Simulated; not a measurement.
# Cu_i (void) in AlN (P6_3mc), charge +2, part 2 of 2

How does the lattice of AlN (P6_3mc) respond to Cu_i (void) at charge +2, and which states lie at the filling edge? The model is a cell of 72 host atoms with 1 Cu put in.

Plane-wave PAW DFT, r2SCAN; relaxation and single points of a defect supercell at fixed charge in a uniform background.

So far: Set-up; Relaxation, r2SCAN.

## 2. Relaxation, r2SCAN (continued)

Level of this step: plane-wave PAW DFT, r2SCAN; relaxation of all atoms of a defect supercell at fixed charge in a uniform background; PAW set soft_1.

Relaxation path:

```
step  energy less that of the first step (eV)  largest force component (eV/Å)
   1                                   0.0000                          4.5407
   2                                  -2.7298                          2.3041
   3                                  -3.3224                          2.4530
   4                                  -3.7375                          0.5361
   5                                  -3.7019                          0.8680
   6                                  -3.8226                          0.1023
   7                                  -3.8248                          0.0529
   8                                  -3.8260                          0.0292
   9                                  -3.8255                          0.0522
  10                                  -3.8268                          0.0423
  11                                  -3.8210                          0.1240
  12                                  -3.8271                          0.0248
  13                                  -3.8270                          0.0327
  14                                  -3.8273                          0.0044
```

Relaxation steps 5, 9, 11, 13 were tried and not accepted.

The atoms that moved most (Å, from the sites as typed, ahead of the random displacement, the mean shift of all atoms taken out):

```
atom      dx      dy      dz  length
Al33  -0.051  -0.168  -0.130   0.218
Al65   0.122   0.127  -0.128   0.218
Al41  -0.105   0.059  -0.156   0.197
Al34  -0.067  -0.071   0.090   0.132
Al66   0.028   0.093   0.090   0.132
Al58   0.074  -0.042   0.096   0.128
 N20   0.074   0.041  -0.053   0.100
 N28   0.001  -0.084  -0.053   0.099
```

The largest force component ends at 0.0044 eV/Å, within the tolerance of 0.02 eV/Å. The energy fell by 3.83 eV, counted from the randomly displaced start.

Neighbours of Cu73 at the end:

```
atom  distance (Å)
 N43         1.984
 N35         2.006
 N67         2.008
Al65         2.236
Al33         2.237
 N60         2.253
Al41         2.275
 N68         2.416
 N36         2.421
Al58         2.427
```

## 3. Single point on the relaxed structure

The relaxed structure is kept and the sampling changed to a 2×2×2 shifted mesh. This run also reports how far each state near the gap is spread, and the spin density at the nuclei.

The sampling is now a 2×2×2 shifted mesh.

File qp2_M1.point/input.yaml:

```yaml
crystal:
  checkpoint: "../qp2_M1.relax.run"
  host: checkpoint
total_charge: 2
basis:
  ecutwfc: 500
  xc_grid: 2
hamiltonian:
  xc: r2scan
  pseudopotentials: { kind: paw, paw: { folder: soft_1 } }
kpoints:
  mp_grid: { grid: [2, 2, 2], shift: [0.5, 0.5, 0.5] }
magnetization:
  spin_polarized: true
  initial_magnetization: 1
  spin_locking: { lock_magnetization: hard }
scf:
  occupations: { method: fermi_dirac, width: 0.01 }
  max_iter: 60
output:
  forces: true
  eigenvalues: true
  charged_corrections:
    epsilon: [4.49, 4.49, 4.72]
    static_epsilon: [8.15, 8.15, 9.65]
    defect_position: [0.666667, 0.666667, 0.345]
  eigenstates: { localisation: true }
  populations: true
  efg: {}
checkpoint:
  read: "../qp2_M1.relax.run"
  write: "../qp2_M1.point.run"
  compress: false
  write_wavefunctions: false
  write_every: 100000
```

Launch:

```sh
$ dft run input.yaml --threads 4 --pin off --max-ram 7536MiB --backend cpu --events-out ev --progress --plain --runs-dir out
```

Numbers of over 12 decimals in the logs are rounded to 6 here.

Output:

```text
[...]
crystal.checkpoint: the structure is that of <dir>, a `relax` run, at its step 14: its result, under r2scan at a charge of 2 e; 73 atoms read, 0 with a starting moment; crystal.structure_sha256 for this input is
[...]
Crystal: 73 atoms, lattice volume = 748.907 Å³
Basis set: ecut = 500 eV, 18913 PW (Γ), exchange–correlation on 144×144×150 points (8 copies of the dense FFT grid, shifted against one another)
Bands: 226, of which v1, the nominal top of the filled ones, is band 153 counted from 1 (152 counted from 0)
Symmetry: 1 space group operations
[...]
k-points: 4 of 8 (time reversal used)
[...]
Stability of the state it starts from, as read at its close in the collinear treatment: not read, because the mixer in use, unlike msr1, does not test its closes by its own steps (another_mixer); its run was given moments
Starting moments: Σ|m| = 1 μB on 73 of 73 sites; this step starts from the density that it was given
[...]
SCF iter   9: F=-40068.878524 eV  HF=-40068.878524 eV  |F-HF|=7.13e-10  |Δ(HF+E_count)|=   2.07e-8  Δρ=1.69e-6 (↑1.04e-6 ↓1.69e-6)  dr2=3.49e-8  dr2_τ=2.27e-10  dr2_m=1.69e-9  M=1.000 μB ∫|m|=1.155 μB  ethr=3.28e-11  ⟨swp⟩=11.5  Hψ=6715  notcnv=0
SCF 1 converged in 9 iterations: F = -40068.878524 eV  dr2 = 3.49e-8
[...]
this state was not tested for a lower state beside it, because the mixer in use, unlike msr1, does not test its closes by its own steps (another_mixer; see scf.mixing.algorithm and scf.lower_state_search)
SCF converged after 9 iterations
Magnetization: 1.0000 μB (153.0000 up, 152.0000 down)
Absolute magnetization: 1.1540 μB (∫|ρ↑−ρ↓|, with the PAW one-centre terms)
[...]
Per-site moments (μB) at R_I (Å): [(-1.888017377032291e-5, 0.771248), (-1.4194581360848618e-5, 0.777036), (0.00134845, 0.776448), [... 70 left out ...]
Free energy (F): -40068.878524 eV
[...]
Internal energy: -40068.878524 eV  (E = F + TS)
E sigma→0 (E₀):  -40068.878524 eV
Entropy (-TS):   -0.000000 eV (-0.000 meV/atom)
Fermi energy:    7.663279 (↑ 9.917371, ↓ 7.663279) eV
[...]
--- Forces (eV/Å), atoms counted from 1 ---
  atom   1  Al     0.02096139    -0.00886395    -0.01631477
  atom   2  Al    -0.02467892     0.01089753    -0.02737072
  [... 30 atoms left out ...]
  atom  33  Al     0.03296336    -0.01712283    -0.02911152
  [... 1 atom left out ...]
  atom  35  N      0.06130974     0.00325936     0.02314059
  atom  36  N     -0.03899382     0.04923705     0.00720965
  [... 4 atoms left out ...]
  atom  41  Al     0.03581440    -0.02150717    -0.02251597
  [... 1 atom left out ...]
  atom  43  N      0.05685128    -0.03097232     0.00959100
  [... 16 atoms left out ...]
  atom  60  N     -0.05427656     0.03254342     0.03088445
  [... 4 atoms left out ...]
  atom  65  Al     0.02698570    -0.02081528    -0.03131104
  [... 1 atom left out ...]
  atom  67  N      0.03116619    -0.05617462     0.03871015
  atom  68  N     -0.05738264     0.00491416     0.00682602
  [... 4 atoms left out ...]
  atom  73  Cu    -0.00172477    -0.00201489     0.01468481
  max |Σ_I F_I| component: 5.74e-2 eV/Å
--- PAW observables at the nuclei: V_zz in 10²¹ V/m², potentials from the cell's mean, atoms counted from 1 ---
  [... 64 lines on atoms farther from the defect left out ...]
  atom  33  Al V_zz =    -4.584903   η = 0.5219   by run symmetry: allowed
            electrostatic potential = -1230.730324 V   contact ρ = 10108.448468 e/Å³   contact ρ_s (e/Å³): all electrons -0.050387, valence -0.049087
  [... 2 lines on atoms farther from the defect left out ...]
  atom  35  N  V_zz =    +2.178909   η = 0.3590   by run symmetry: allowed
[...]
atom  36  N  V_zz =    -1.170140   η = 0.7232   by run symmetry: allowed
[...]
atom  41  Al V_zz =    -4.152158   η = 0.8214   by run symmetry: allowed
[...]
atom  43  N  V_zz =    +4.086670   η = 0.1432   by run symmetry: allowed
[...]
atom  60  N  V_zz =    +3.742241   η = 0.3479   by run symmetry: allowed
[...]
atom  65  Al V_zz =    -4.590008   η = 0.5037   by run symmetry: allowed
[...]
atom  67  N  V_zz =    +2.082934   η = 0.3705   by run symmetry: allowed
[...]
atom  68  N  V_zz =    -1.216431   η = 0.8086   by run symmetry: allowed
[...]
atom  73  Cu V_zz =   +16.608166   η = 0.0715   by run symmetry: allowed
[...]
F Makov-Payne    = n/a  (the rows are of the electrons' constant alone; dft place-levels tells what screens the charge)
[...]
--- Band table (eV; the first three rows and the last of 8) ---
[...]
[... further k-points left out ...]
--- Löwdin populations: 73 sites ---
  site symbol       q [e]    m [muB]
     0     Al      1.8385    -0.0002
     1     Al      1.8454    -0.0001
  [... 30 atoms left out ...]
    32     Al      1.9428    -0.0065
  [... 1 atom left out ...]
    34      N      6.0322     0.0588
    35      N      6.0339     0.0384
  [... 4 atoms left out ...]
    40     Al      1.9373    -0.0057
  [... 1 atom left out ...]
    42      N      5.9912     0.1640
  [... 16 atoms left out ...]
    59      N      5.9800     0.1726
  [... 4 atoms left out ...]
    64     Al      1.9429    -0.0065
  [... 1 atom left out ...]
    66      N      6.0343     0.0535
    67      N      6.0320     0.0431
  [... 4 atoms left out ...]
    72     Cu     17.8265     0.3791
  spilling = 0.008100 (of n_electrons = 305.000000)
```

Wall time 3.1 min (4 threads of Arm Neoverse V1, shared host); peak memory 4.7 GiB; 12 min of CPU time.

Reading the cycles: dr2 is the Hartree energy of the density residual (eV), the measure of convergence; HF is the Harris–Foulkes estimate of the energy, which meets the free energy F at convergence.

Under r2SCAN at a 2×2×2 shifted mesh the largest force component on this structure is 0.06 eV/Å.

From eigenstates.tsv, first k-point; energies on the run's zero. The participation number counts the atoms that a state is spread over, of 73; bands count from 0.

```
spin  band  energy (eV)  occupation  participation  largest share on  share
down   146        6.704        1.00           41.7               N35   0.04
down   147        6.829        1.00           36.8                N8   0.06
down   148        6.877        1.00           41.9               N63   0.04
down   149        6.888        1.00           39.1               N15   0.05
down   150        7.009        1.00           44.8               N35   0.04
down   151        7.348        1.00            6.5              Cu73   0.34
down   152        7.864        0.00            4.7              Cu73   0.43
down   153       12.916        0.00           30.7              Cu73   0.13
down   154       13.092        0.00           62.1              Al58   0.03
down   155       13.163        0.00           60.6               N67   0.03
down   156       13.297        0.00           63.3              Al66   0.03
  up   147        6.776        1.00           35.4              Cu73   0.09
  up   148        6.800        1.00           33.9              Cu73   0.07
  up   149        6.855        1.00           40.3               N16   0.05
  up   150        6.915        1.00           31.7              Cu73   0.09
  up   151        7.016        1.00           29.6              Cu73   0.10
  up   152        7.128        1.00           14.3              Cu73   0.20
  up   153       12.867        0.00           24.9              Cu73   0.15
  up   154       13.080        0.00           59.9              Al58   0.03
  up   155       13.137        0.00           60.2               N67   0.03
  up   156       13.286        0.00           63.1              Al66   0.03
  up   157       13.398        0.00           61.1              Al34   0.04
```

Under r2SCAN at the first k-point of a 2×2×2 shifted mesh, the highest filled state is spin down, spread over 7 of 73 atoms, and the lowest empty one, 0.52 eV above it, is spin down, spread over 5 of 73 atoms.

Löwdin populations of the atoms near the centre, and their excess over far atoms of the same element, which can also hold differences between inequivalent host sites (the log counts sites from 0):

```
atom  distance from the centre (Å)  electrons  excess
Cu73                          0.07     17.826       -
 N43                          1.95      5.991  -0.064
 N35                          2.05      6.032  -0.023
 N67                          2.05      6.034  -0.021
Al41                          2.20      1.937   0.094
Al33                          2.24      1.943   0.100
Al65                          2.24      1.943   0.100
 N60                          2.28      5.980  -0.075
```

The largest moments in the atoms' spheres: Cu73 0.45, N60 0.13, N43 0.11, N35 0.04, N67 0.04, N68 0.03 μB.

Contact couplings A = (2/3) μ0 ge μB gN μN ρs / (2S h), for each element's most abundant magnetic isotope:

```
atom  isotope  distance from the centre (Å)  contact spin density (e/Å³)  A (MHz)
Cu73     63Cu                          0.07                        -1.03   -181.8
Al42     27Al                          3.89                        0.128     22.1
 N60      14N                          2.28                        0.410     19.6
 N43      14N                          1.95                        0.350     16.8
Al65     27Al                          2.24                      -0.0506     -8.7
Al33     27Al                          2.24                      -0.0504     -8.7
Al41     27Al                          2.20                      -0.0411     -7.1
Al26     27Al                          3.94                       0.0409      7.1
Al18     27Al                          3.94                       0.0373      6.4
Al34     27Al                          2.49                      -0.0291     -5.0
```

From the caveats of place-levels on the r2SCAN run of this state at a 2×2×2 shifted mesh, each cut to its opening words:

- charge +2 (1 μB): it parts from the run at its places by a charge that spreads by about 1.8 Å along one vector (1.4 Å or more is wide), by its potential at epsilon [4.49, 4.49, [...]
- charge +2 (1 μB): a band-filling correction moves a carrier to the host's band edge, which changes its energy by -0.116 eV
- charge +2 (1 μB): its displacements don't fall off away from the defect: farther atoms stand 0.022 Å off the host's places
- charge +2 (1 μB): flagged: stability check not made

## 4. What came out

```
charge                                                                 : +2
total moment                                                           : 1.00 μB, locked in the input
energy gained in the first finished relaxation of this state as set up : 3.83 eV, from the start as set up
largest displacement from the places given at the start                : 0.22 Å
neighbours of Cu73                                                     : N 1.98, N 2.01, N 2.01, Al 2.24, Al 2.24, N 2.25, Al 2.27 Å
highest filled state at the first k-point                              : spin down, spread over 7 of 73 atoms
lowest empty state at the first k-point                                : 0.52 eV above it, spin down, spread over 5 of 73 atoms
largest moment in an atom's sphere                                     : 0.45 μB on Cu73
```

At charge +2 the cell relaxes by 3.83 eV from its start (a figure that depends in part on that start) in its first finished relaxation; after the last one (r2SCAN) atoms stand up to 0.22 Å from the places given at the start; at the first k-point the highest filled state is spread over 7 of 73 atoms and the lowest empty one lies 0.52 eV above it. place-levels (r2SCAN) holds charge +2 at 1 μB, and puts (+2/+1) at -0.08 eV (with band filling) above the valence top, with a gap of 4.88 eV. The energy fell by 3.827 eV from the randomly displaced start; against the sites as typed, Al33 ends farthest off, by 0.22 Å, once the mean shift is taken out. Against a neutral run at the same places, place-levels reads the difference in charge as wide (1.82 Å where it is widest against the cell, wide from 1.40 Å); the carrier so read can be that of either run. Under r2SCAN at a 2×2×2 shifted mesh, the place-levels run that reads this state adds a band-filling term of -0.12 eV, which it does where it finds carriers beyond a band edge of the host. Limits: r2SCAN makes the gap too small and tends to spread out bound carriers.

[Logs are printed without paths, hosts, clocks, repeated set-up lines and the standing remarks that a program may print on its own settings, such as how far it seeks lower states.]

[Hosts, paths, dates, database ids (printed as entryN), source tags and the programs' standing remarks are cut or masked in the printed files.]

[A defect's name tells the site on which it was built; relaxed atoms can leave that site.]

[For some hosts the program warned that the k-mesh of the response run may be too coarse for force constants and the static dielectric constant; such warnings are not shown here.]
